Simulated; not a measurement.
**Magnetic state of GdAlGa from several starts**

A self-consistent run ends on one state, which hangs on the start. Several orders of GdAlGa are therefore started and their energies compared.

Program: an electronic-structure code. Level of theory: LDA with U = 4.8 eV on Gd f; plane-wave spin-polarised DFT, collinear, default PAW files, self-consistent single point. Results are calculated unless marked as measured.

In doubt: couplings from runs with rigid moments are approximate, which bears on exchange couplings and what follows from them.

## 1. The structure

It takes space group P-6m2 (No. 187, hexagonal). The conventional cell has a = 4.450 Å, b = 4.450 Å, c = 3.714 Å, α = 90.00°, β = 90.00°, γ = 120.00°. Nearest to Gd lie 6 Ga at 3.17 Å and 6 Al at 3.17 Å. Al has 3 Ga at 2.57 Å and 6 Gd at 3.17 Å nearest. Nearest to Ga lie 3 Al at 2.57 Å and 6 Gd at 3.17 Å. Farther neighbours are not listed.

As a file:

```cif
data_structure
_symmetry_space_group_name_H-M 'P-6m2'
_symmetry_Int_Tables_number 187
_cell_length_a 4.4499
_cell_length_b 4.4499
_cell_length_c 3.7145
_cell_angle_alpha 90.000
_cell_angle_beta 90.000
_cell_angle_gamma 120.000
_cell_volume 63.70
loop_
_atom_site_label
_atom_site_type_symbol
_atom_site_symmetry_multiplicity
_atom_site_Wyckoff_symbol
_atom_site_fract_x
_atom_site_fract_y
_atom_site_fract_z
_atom_site_occupancy
Gd1 Gd 1 e 0.66667 0.33333 0.00000 1
Al1 Al 1 b 0.00000 0.00000 0.50000 1
Ga1 Ga 1 d 0.33333 0.66667 0.50000 1
```

## 2. Order 1, typed as ferro +

The first start has every moment pointing the same way.

The input, input.yaml:

```yaml
crystal:
  lattice:
    - [4.4499260338, 0.0, 0.0]
    - [-2.2249630169, 3.8537489902, 0.0]
    - [0.0, 0.0, 3.714484]
  atoms:
    - { symbol: Gd, position: [0.66666667, 0.33333333, 0.0], spin: 7.0 }
    - { symbol: Al, position: [0.0, 0.0, 0.5] }
    - { symbol: Ga, position: [0.33333333, 0.66666667, 0.5] }
magnetization:
  spin_polarized: true
kpoints:
  mp_grid: { grid: [12, 12, 12] }
hamiltonian:
  xc: lda
  hubbard: { sites: [{ species: Gd, l: f, u_eff: 4.8 }] }
scf:
  occupations: { method: fermi_dirac, width: 0.1 }
  lower_state_search: "off"
checkpoint:
  write: ground.run
  compress: false
  write_wavefunctions: false
  write_every: 100000
```

Command:

```
$ dft run input.yaml --threads 2 --pin off --max-ram 5120MiB --backend cpu --events-out ev --progress --plain --runs-dir out
```

Numbers of over 12 decimals in the logs are rounded to 6 here.

Output:

```text
Gd: projections on atomic orbitals take those of the free atom [Kr 4d10] 4f7 5s2 5p6 5d1 6s2, of charge +0.00 (hamiltonian.pseudopotentials.projection_atoms); the dataset's partial waves leave at most 2.5e-4 of an orbital's norm unspanned inside its sphere
Al: projections on atomic orbitals take those of the free atom [Ne] 3s2 3p1, of charge +0.00 (hamiltonian.pseudopotentials.projection_atoms); the dataset's partial waves leave at most 3.3e-8 of an orbital's norm unspanned inside its sphere
Ga: projections on atomic orbitals take those of the free atom [Ar] 3d10 4s2 4p1, of charge +0.00 (hamiltonian.pseudopotentials.projection_atoms); the dataset's partial waves leave at most 1.1e-6 of an orbital's norm unspanned inside its sphere
Engine: dft, aarch64-unknown-linux-gnu
Pseudopotentials: kind: paw
Pseudopotential: Gd, paw, valence charge 18, recommended cutoff 420 eV (normal), Gd.paw
Pseudopotential: Al, paw, valence charge 3, recommended cutoff 420 eV (normal), Al.paw
Pseudopotential: Ga, paw, valence charge 13, recommended cutoff 420 eV (normal), Ga.paw
Functional definition: SPW92
  exchange = slater_x
  correlation = pw_c
Crystal: 3 atoms, lattice volume = 63.699 Å³
Basis set: ecut = 420 eV, 1267 PW (Γ)
Bands: 25, of which v1, the nominal top of the filled ones, is band 17 counted from 1 (16 counted from 0)
Symmetry: 12 space group operations
Space group: P-6m2 (ITA 187), of the structure as read, at distance tolerance 4.0e-5 Å
Magnetic group: BNS 187.209 (UNI 1439), of the structure as read, at distance tolerance 4.0e-5 Å
k-points: 133 of 1728 (time reversal used)
Non-local potential: Gd, projectors of the file, l = 0: 3, l = 1: 2, l = 2: 2, l = 3: 3
Non-local potential: Al, projectors of the file, l = 0: 2, l = 1: 2, l = 2: 1
Non-local potential: Ga, projectors of the file, l = 0: 2, l = 1: 2, l = 2: 3, l = 3: 1
PAW form: soft (Blöchl's): semilocal exchange-correlation on the pseudo side does not see the compensation charge
PAW frozen core: Gd, regenerated for the run's functional, and the local potential with it (the file was generated under x = pbe(κ = 0.804, μ = 0.219515), c = pbe(β = 0.066725))
PAW frozen core: Al, regenerated for the run's functional, and the local potential with it (the file was generated under x = pbe(κ = 0.804, μ = 0.219515), c = pbe(β = 0.066725))
PAW frozen core: Ga, regenerated for the run's functional, and the local potential with it (the file was generated under x = pbe(κ = 0.804, μ = 0.219515), c = pbe(β = 0.066725))
PAW one-centre angular grid: Gd, 590 points (default); XC on 64 Gauss nodes
PAW one-centre angular grid: Al, 110 points (default); XC on 64 Gauss nodes
PAW one-centre angular grid: Ga, 590 points (default); XC on 64 Gauss nodes
Initial density: superposition of atomic densities (chi_scale 0.1, normalization cell)
Starting moments: Σ|m| = 7 μB on 1 of 3 sites
Initial wavefunctions: pseudopotential atomic-orbital guess
Functional: x = slater, c = lda
SCF iter   1: F=—  HF=-13346.291917 eV  |F-HF|=—  |Δ(HF+E_count)|=         —  Δρ=2.16e-1 (↑1.71e-1 ↓2.16e-1)  dr2=1.84e0  dr2_m=2.17e1  M=7.541 μB ∫|m|=7.607 μB  β_m=1.00  ethr=3.10e-3  ⟨swp⟩=5.8  Hψ=30352  notcnv=0
preconditioner: auto → Kerker (q_TF=auto, 2.457 Å⁻¹)  [metal: Δε(μ)=0.011 eV  Ē_g=13.207 eV  σ=0.100 eV  W_gap=0.03  n_scr=20 (ndim 8)  ℏωp=26.3 eV  f_vac=0.000  D(μ)=1.39/eV (n_scr^D=8)]
spin=Collinear: Kerker preconditioning applied to the charge; magnetization (m = ρ↑ − ρ↓) channel mixes plain (no charge-response kernel on spin).
SCF iter   2: F=—  HF=-13342.566572 eV  |F-HF|=—  |Δ(HF+E_count)|=    3.73e0  Δρ=2.91e-2 (↑1.10e-2 ↓2.91e-2)  dr2=7.42e-1  dr2_m=1.25e-1  M=7.320 μB ∫|m|=7.412 μB  β_m=0.30  ethr=3.10e-3  ⟨swp⟩=2.6  Hψ=16156  notcnv=0  defer=212
SCF iter   3: F=—  HF=-13345.745543 eV  |F-HF|=—  |Δ(HF+E_count)|=    3.18e0  Δρ=1.46e-2 (↑1.30e-2 ↓1.46e-2)  dr2=7.54e-2  dr2_m=9.61e-2  M=7.298 μB ∫|m|=7.389 μB  β_m=0.30  ethr=2.18e-3  ⟨swp⟩=2.9  Hψ=13757  notcnv=0  defer=206
SCF iter   4: F=—  HF=-13347.102218 eV  |F-HF|=—  |Δ(HF+E_count)|=    1.36e0  Δρ=1.13e-2 (↑1.13e-2 ↓8.68e-3)  dr2=4.76e-3  dr2_m=5.77e-2  M=7.282 μB ∫|m|=7.373 μB  β_m=1.00  ethr=2.22e-4  ⟨swp⟩=2.7  Hψ=15363  notcnv=0  defer=204
SCF iter   5: F=—  HF=-13347.633171 eV  |F-HF|=—  |Δ(HF+E_count)|=   5.31e-1  Δρ=3.06e-3 (↑3.06e-3 ↓1.36e-3)  dr2=6.38e-3  dr2_m=8.09e-4  M=7.238 μB ∫|m|=7.327 μB  β_m=0.30  ethr=1.40e-5  ⟨swp⟩=2.2  Hψ=12441  notcnv=0  defer=193
SCF iter   6: F=—  HF=-13347.995714 eV  |F-HF|=—  |Δ(HF+E_count)|=   3.63e-1  Δρ=1.05e-3 (↑1.05e-3 ↓4.93e-4)  dr2=1.16e-4  dr2_m=3.02e-4  M=7.230 μB ∫|m|=7.317 μB  β_m=0.30  ethr=1.40e-5  ⟨swp⟩=2.3  Hψ=13516  notcnv=0  defer=191
Mixer restart at iter 6: flushing history
spin-set hold released at iteration 6 (site moments contracting): the magnetisation degrees of freedom join the quasi-Newton model from the next iteration; the mixer history was flushed
SCF iter   7: F=—  HF=-13348.175444 eV  |F-HF|=—  |Δ(HF+E_count)|=   1.80e-1  Δρ=8.59e-4 (↑8.59e-4 ↓5.98e-4)  dr2=2.03e-4  dr2_m=2.31e-4  M=7.226 μB ∫|m|=7.311 μB  β_m=0.65  ethr=3.42e-7  ⟨swp⟩=3.0  Hψ=12932  notcnv=0  defer=179
SCF iter   8: F=—  HF=-13348.356165 eV  |F-HF|=—  |Δ(HF+E_count)|=   1.81e-1  Δρ=1.46e-3 (↑1.46e-3 ↓1.64e-4)  dr2=1.07e-3  dr2_m=3.43e-4  M=7.215 μB ∫|m|=7.296 μB  β_m=0.58  ethr=3.42e-7  ⟨swp⟩=3.0  Hψ=17965  notcnv=0  defer=175
SCF iter   9: F=—  HF=-13348.355383 eV  |F-HF|=—  |Δ(HF+E_count)|=   7.82e-4  Δρ=3.70e-4 (↑3.70e-4 ↓2.09e-4)  dr2=2.78e-5  dr2_m=4.59e-5  M=7.216 μB ∫|m|=7.297 μB  β_m=0.75  ethr=3.42e-7  ⟨swp⟩=2.6  Hψ=13558  notcnv=0  defer=132
SCF iter  10: F=—  HF=-13348.355419 eV  |F-HF|=—  |Δ(HF+E_count)|=   3.54e-5  Δρ=1.45e-4 (↑1.45e-4 ↓5.29e-5)  dr2=1.29e-5  dr2_m=3.98e-6  M=7.216 μB ∫|m|=7.297 μB  β_m=0.87  ethr=8.18e-8  ⟨swp⟩=2.5  Hψ=11775  notcnv=0  defer=132
SCF iter  11: F=—  HF=-13348.355415 eV  |F-HF|=—  |Δ(HF+E_count)|=   3.59e-6  Δρ=1.31e-5 (↑1.29e-5 ↓1.31e-5)  dr2=5.60e-7  dr2_m=6.32e-9  M=7.216 μB ∫|m|=7.297 μB  β_m=0.93  ethr=3.78e-8  ⟨swp⟩=2.5  Hψ=10855  notcnv=0  defer=132
SCF iter  12: F=—  HF=-13348.355415 eV  |F-HF|=—  |Δ(HF+E_count)|=   1.44e-7  Δρ=1.00e-5 (↑9.59e-6 ↓1.00e-5)  dr2=1.62e-7  dr2_m=5.22e-10  M=7.216 μB ∫|m|=7.297 μB  β_m=0.75  ethr=1.65e-9  ⟨swp⟩=2.0  Hψ=11099  notcnv=0  defer=132
SCF iter  13: F=-13348.355415 eV  HF=-13348.355415 eV  |F-HF|=1.02e-8  |Δ(HF+E_count)|=   1.96e-7  Δρ=4.03e-6 (↑2.36e-6 ↓4.03e-6)  dr2=1.72e-8  dr2_m=2.02e-9  M=7.216 μB ∫|m|=7.297 μB  ethr=2.94e-10  ⟨swp⟩=3.3  Hψ=14479  notcnv=0
SCF 1 converged in 13 iterations: F = -13348.355415 eV  dr2 = 1.72e-8
  greatest PAW one-centre occupation: 0.997 electrons in one spin orbital (limit 2), on the Gd atom at site 0 (counted from 0), in its partial waves of l = 0
SCF converged after 13 iterations
Magnetization: 7.2163 μB (20.6081 up, 13.3919 down)
Absolute magnetization: 7.2946 μB (∫|ρ↑−ρ↓|, with the PAW one-centre terms)
Spin contamination: 0.0230 ħ² per cell (⟨S²⟩ above its minimum at these occupations)
Per-site moments (μB) at R_I (Å): [(7.116778, 1.307694), (-0.011877, 1.059781), (-0.014379, 1.059781)]
Free energy (F): -13348.355415 eV
Harris-Foulkes:  -13348.355415 eV  (|F-HF|=1.02e-8)
Internal energy: -13348.310889 eV  (E = F + TS)
E sigma→0 (E₀):  -13348.333152 eV
Entropy (-TS):   -0.044526 eV (-14.842 meV/atom)
Fermi energy:    10.905974 eV
--- Per-component energies (eV) ---
  E_band       = -74.856185
  E_kinetic    = 544.875118
  E_local      = -4174.405483  (includes V_loc(G=0)·N_el)
  E_nonlocal   = 726.757575
  E_hartree    = 1853.659139
  E_xc         = -341.322355
  E_vxc        = -342.697976  (∫ρ·V_xc dr)
  E_hubbard    = 0.063808  (on-site DFT+U / exact-exchange correction)
  E_vhub       = -16.710612  (the Hubbard potential's part of the band-sum identity)
  E_paw        = -8597.570368  (= ΣΔE_a)
  E_vpaw       = -519.992080  (= ΣTr[D̂ρ^β])
  E_aug_tail   = -0.000125  (compensation charges beyond the density's cutoff)
  E_ewald      = -3363.431427
  E_core_change = 3.063230  (= ΣΔE_core)
  E_smearing   = -0.044526  (= −TS)
  E_closure    = -0.000000  (closes the sum)
  Σ components = -13348.355415   (vs F -13348.355415, Δ=0.00e0)
Occupation matrices written to <dir>
```

Run time: 36 s. Hardware: 2 threads of Arm Neoverse V1, shared host; peak memory 0.72 GiB; 70 s of CPU time.

Site moment by atom:

```csv
atom,site moment (μB)
Gd1,7.12
Al2,-0.01
Ga3,-0.01
```

The run ends ferromagnetic, with moments up to 7.12 μB.

## 3. Run 2 (antiferro q=(0,1/2,0) +−)

Wavevectors q are in fractions of the reciprocal vectors of the first cell as typed.

Now an order with opposed moments, at the same cutoff and smearing.

The cell is doubled to 6 atoms to hold this order.

input.yaml, the sections that differ from step 2:

```yaml
crystal:
  lattice:
    - [4.4499260338, 0.0, 0.0]
    - [-4.4499260338, 7.7074979804, 0.0]
    - [0.0, 0.0, 3.714484]
  atoms:
    - { symbol: Gd, position: [0.66666667, 0.166666665, 0.0], spin: 7.0 }
    - { symbol: Gd, position: [0.66666667, 0.666666665, 0.0], spin: -7.0 }
    - { symbol: Al, position: [0.0, 0.0, 0.5] }
    - { symbol: Al, position: [0.0, 0.5, 0.5] }
    - { symbol: Ga, position: [0.33333333, 0.333333335, 0.5] }
    - { symbol: Ga, position: [0.33333333, 0.833333335, 0.5] }
kpoints:
  mp_grid: { grid: [12, 6, 12] }
# magnetization, hamiltonian, scf, checkpoint: as in step 2
```

Output:

```text
[...]
Crystal: 6 atoms, lattice volume = 127.399 Å³
Basis set: ecut = 420 eV, 2503 PW (Γ)
Bands: 50, of which v1, the nominal top of the filled ones, is band 34 counted from 1 (33 counted from 0)
Symmetry: 4 space group operations
[...]
k-points: 175 of 864 (time reversal used)
[...]
Starting moments: Σ|m| = 14 μB on 2 of 6 sites
Starting magnetic order: antiferromagnet; a translation exchanges its spin sublattices: spin-degenerate at every k-point
[...]
SCF iter   1: F=—  HF=-26692.655610 eV  |F-HF|=—  |Δ(HF+E_count)|=         —  Δρ=1.95e-1 (↑1.95e-1 ↓1.95e-1)  dr2=3.63e0  dr2_m=4.35e1  M=0.000 μB ∫|m|=15.191 μB  β_m=1.00  ethr=3.10e-3  ⟨swp⟩=6.6  Hψ=35268  notcnv=0  defer=111
[...]
SCF iter  17: F=-26696.719364 eV  HF=-26696.719364 eV  |F-HF|=5.44e-8  |Δ(HF+E_count)|=   5.09e-8  Δρ=4.73e-6 (↑4.73e-6 ↓4.73e-6)  dr2=3.94e-8  dr2_m=1.93e-8  M=0.000 μB ∫|m|=14.648 μB  ethr=1.45e-10  ⟨swp⟩=1.0  Hψ=24224  notcnv=0
SCF 1 converged in 17 iterations: F = -26696.719364 eV  dr2 = 3.94e-8
[...]
SCF converged after 17 iterations
Magnetization: 0.0000 μB (34.0000 up, 34.0000 down)
Absolute magnetization: 14.6495 μB (∫|ρ↑−ρ↓|, with the PAW one-centre terms)
[...]
Per-site moments (μB) at R_I (Å): [(7.129713, 1.307694), (-7.129713, 1.307694), (0.00163647, 1.059781), (-0.00163647, 1.059781), (-0.000972857, 1.059781), (0.000972857, 1.059781)]
Free energy (F): -26696.719364 eV
[...]
Internal energy: -26696.633309 eV  (E = F + TS)
E sigma→0 (E₀):  -26696.676337 eV
Entropy (-TS):   -0.086055 eV (-14.343 meV/atom)
Fermi energy:    10.900738 eV
[...]
Occupation matrices written to <dir>
```

The job ended after 2.5 min (2 threads; peak memory 1.7 GiB).

Site moment by atom:

```csv
atom,site moment (μB)
Gd1,7.13
Gd2,-7.13
Al3,0.00
Al4,0.00
Ga5,0.00
Ga6,0.00
```

The run ends antiferromagnetic, with moments up to 7.13 μB, 1.42 meV an atom below the first run in free energy.

## 4. Start 3: antiferro q=(0,0,1/2) +−

A self-consistent run from these starting moments shows which magnetic state they lead to.

The cell is doubled to 6 atoms to hold this order.

This run holds the same structure in another cell (b 8.900 → 4.450 Å, c 3.714 → 7.429 Å).

input.yaml, the sections that differ from step 3:

```yaml
crystal:
  lattice:
    - [4.4499260338, 0.0, 0.0]
    - [-2.2249630169, 3.8537489902, 0.0]
    - [0.0, 0.0, 7.428968]
  atoms:
    - { symbol: Gd, position: [0.66666667, 0.33333333, 0.0], spin: 7.0 }
    - { symbol: Gd, position: [0.66666667, 0.33333333, 0.5], spin: -7.0 }
    - { symbol: Al, position: [0.0, 0.0, 0.25] }
    - { symbol: Al, position: [0.0, 0.0, 0.75] }
    - { symbol: Ga, position: [0.33333333, 0.66666667, 0.25] }
    - { symbol: Ga, position: [0.33333333, 0.66666667, 0.75] }
kpoints:
  mp_grid: { grid: [12, 12, 6] }
# magnetization, hamiltonian, scf, checkpoint: as in step 3
```

Output:

```text
[...]
Crystal: 6 atoms, lattice volume = 127.399 Å³
Basis set: ecut = 420 eV, 2539 PW (Γ)
Bands: 50, of which v1, the nominal top of the filled ones, is band 34 counted from 1 (33 counted from 0)
Symmetry: 12 space group operations
[...]
k-points: 76 of 864 (time reversal used)
[...]
Starting moments: Σ|m| = 14 μB on 2 of 6 sites
[...]
Per-site moments (μB) at R_I (Å): [(7.100406, 1.307694), (-7.100406, 1.307694), (1.2586715401777058e-16, 1.059781), (1.4920305448324116e-16, 1.059781), (5.808772947604217e-16, 1.059781), (-6.928515932264757e-16, 1.059781)]
Free energy (F): -26696.703137 eV
[...]
Internal energy: -26696.616527 eV  (E = F + TS)
E sigma→0 (E₀):  -26696.659832 eV
Entropy (-TS):   -0.086609 eV (-14.435 meV/atom)
Fermi energy:    10.893153 eV
[...]
Occupation matrices written to <dir>
[key lines of the parts left out:]
SCF converged after 13 iterations
Magnetization: 0.0000 μB (34.0000 up, 34.0000 down)
```

Run time: 42 s. Hardware: 2 threads; peak memory 0.95 GiB.

Site moment by atom:

```csv
atom,site moment (μB)
Gd1,7.10
Gd2,-7.10
Al3,0.00
Al4,0.00
Ga5,0.00
Ga6,0.00
```

The run ends antiferromagnetic, with moments up to 7.10 μB, 1.28 meV an atom above the first run in free energy.

## 5. Start 4: antiferro q=(0,1/2,1/2) +−

The density is converged from the given moments; the state reached depends on that start.

The cell is doubled to 6 atoms to hold this order.

This run holds the same structure in another cell (b 4.450 → 8.900 Å, c 7.429 → 5.796 Å, α 90.0 → 39.9°, β 90.0 → 112.6°).

input.yaml, the sections that differ from step 4:

```yaml
crystal:
  lattice:
    - [4.4499260338, 0.0, 0.0]
    - [-4.4499260338, 7.7074979804, 0.0]
    - [-2.2249630169, 3.8537489902, 3.714484]
  atoms:
    - { symbol: Gd, position: [0.66666667, 0.166666665, 0.0], spin: 7.0 }
    - { symbol: Gd, position: [0.66666667, 0.666666665, 0.0], spin: -7.0 }
    - { symbol: Al, position: [0.0, 0.75, 0.5] }
    - { symbol: Al, position: [0.0, 0.25, 0.5] }
    - { symbol: Ga, position: [0.33333333, 0.083333335, 0.5] }
    - { symbol: Ga, position: [0.33333333, 0.583333335, 0.5] }
kpoints:
  mp_grid: { grid: [12, 6, 12] }
# magnetization, hamiltonian, scf, checkpoint: as in step 4
```

Output:

```text
[...]
Crystal: 6 atoms, lattice volume = 127.399 Å³
Basis set: ecut = 420 eV, 2503 PW (Γ)
Bands: 50, of which v1, the nominal top of the filled ones, is band 34 counted from 1 (33 counted from 0)
Symmetry: 4 space group operations
[...]
k-points: 154 of 864 (time reversal used)
[...]
Starting moments: Σ|m| = 14 μB on 2 of 6 sites
[...]
Per-site moments (μB) at R_I (Å): [(7.142445, 1.307694), (-7.142445, 1.307694), (-1.0843634768408553e-16, 1.059781), (-1.0170372615516943e-16, 1.059781), (-2.3104778487745764e-16, 1.059781), (4.685701863612469e-16, 1.059781)]
Free energy (F): -26696.727615 eV
[...]
Internal energy: -26696.645682 eV  (E = F + TS)
E sigma→0 (E₀):  -26696.686649 eV
Entropy (-TS):   -0.081933 eV (-13.656 meV/atom)
Fermi energy:    10.907128 eV
[...]
Occupation matrices written to <dir>
[key lines of the parts left out:]
SCF converged after 14 iterations
Magnetization: 0.0000 μB (34.0000 up, 34.0000 down)
```

The job ended after 92 s (2 threads; peak memory 1.6 GiB).

The run ends antiferromagnetic, with moments up to 7.14 μB, 2.80 meV an atom below the first run in free energy.

## 6. Energies of the orders

Lowest of the starts tried; no proof of the ground state. Ranking, by row:

```csv
typed order,final state,order kept,energy over the lowest (meV an atom),energy (meV a magnetic atom),largest moment (μB),net moment (μB a cell),atoms
"antiferro q=(0,1/2,1/2) +-",antiferromagnetic,yes,0,0,7.142,0,6
"antiferro q=(0,1/2,0) +-",antiferromagnetic,yes,1.375,4.126,7.13,0,6
ferro +,ferromagnetic,yes,2.798,8.393,7.117,7.216,3
"antiferro q=(0,0,1/2) +-",antiferromagnetic,yes,4.08,12.24,7.1,0,6
```

## 7. Against a Heisenberg model

Couplings from a run on the lowest state (rigid moments), the nearest shells, then any above a tenth of the largest J:

```csv
pair,distance (Å),mean J (meV),range within the shell (meV)
Gd–Gd,3.71,-0.259,0
Gd–Gd,4.45,-0.875,0.051
Gd–Gd,5.80,0.302,0.024
Gd–Gd,7.43,-0.396,0
Gd–Gd,7.71,0.0425,0
Gd–Gd,8.56,-0.131,0
Gd–Gd,8.66,-0.0698,0
Gd–Gd,8.90,0.0506,0
```

With E = −Σ J e·e over ordered pairs, summed pair by pair out to 11.77 Å, the orders cost (meV a magnetic atom):

```csv
typed order,self-consistent,from the couplings
"antiferro q=(0,1/2,1/2) +-",0.0,0.0
"antiferro q=(0,1/2,0) +-",4.1,3.0
ferro +,8.4,8.0
"antiferro q=(0,0,1/2) +-",12.2,10.7
```

## 8. Summary of results

| Property | Result |
| --- | --- |
| lowest state found | antiferromagnetic (typed antiferro q=(0,1/2,1/2) +−) |
| largest site moment in that state | 7.14 μB |
| net moment a cell in that state | 0 μB |
| next state | antiferromagnetic, 4.13 meV a magnetic atom higher |

In words: Of the runs that finished, the antiferromagnetic state from the start «antiferro q=(0,1/2,1/2) +−» lies lowest, with moments up to 7.14 μB, 4.1 meV a magnetic atom below the next, another antiferromagnetic state. The moments on Gd change by no more than 1 % between the orders, so they keep their size. A coupling run on the lowest state with moments reads a negative rotation (-4.2 meV a cell at q = (0.29, -0.29, -0.14) of its cell, a point of a coarse mesh), so another order, collinear or not, may lie lower; for orders in the ranking the self-consistent energies outweigh this reading. The couplings rank the orders as the self-consistent runs do; the largest miss is 1.56 meV, on an order at 12.2 meV. These are free energies at a smearing of 0.1 eV; extrapolated to zero width the step to the next state is 5.16 meV a magnetic atom.

What this leaves open: Only free energies at a smearing of 0.1 eV are compared; with states at the Fermi level the differences shift at zero width. Only 4 distinct end states were reached, which is no proof of the ground state: further patterns and wavevectors are not in the ranking. The cell is a computed entry of a database, at its computed volume; whether it is the phase that this substance takes at low temperature was not checked, so the results belong to this structure alone. The program's own search for lower states was off in the run that this rests on. The 4f shell is half filled, so it carries no orbital moment to first order.

[Logs and program files are shortened in this print: banners, set-up blocks, solver, clock and traceback lines can be left out without a mark of their own.]

[Logs are printed without paths, hosts, clocks, repeated set-up lines and the standing remarks that a program may print on its own settings, such as how far it seeks lower states.]

[Hosts, paths, dates, database ids (printed as entryN), source tags and the programs' standing remarks are cut or masked in the printed files.]

[Where a cell is said to come from a database of computed structures, the database is the Materials Project.]
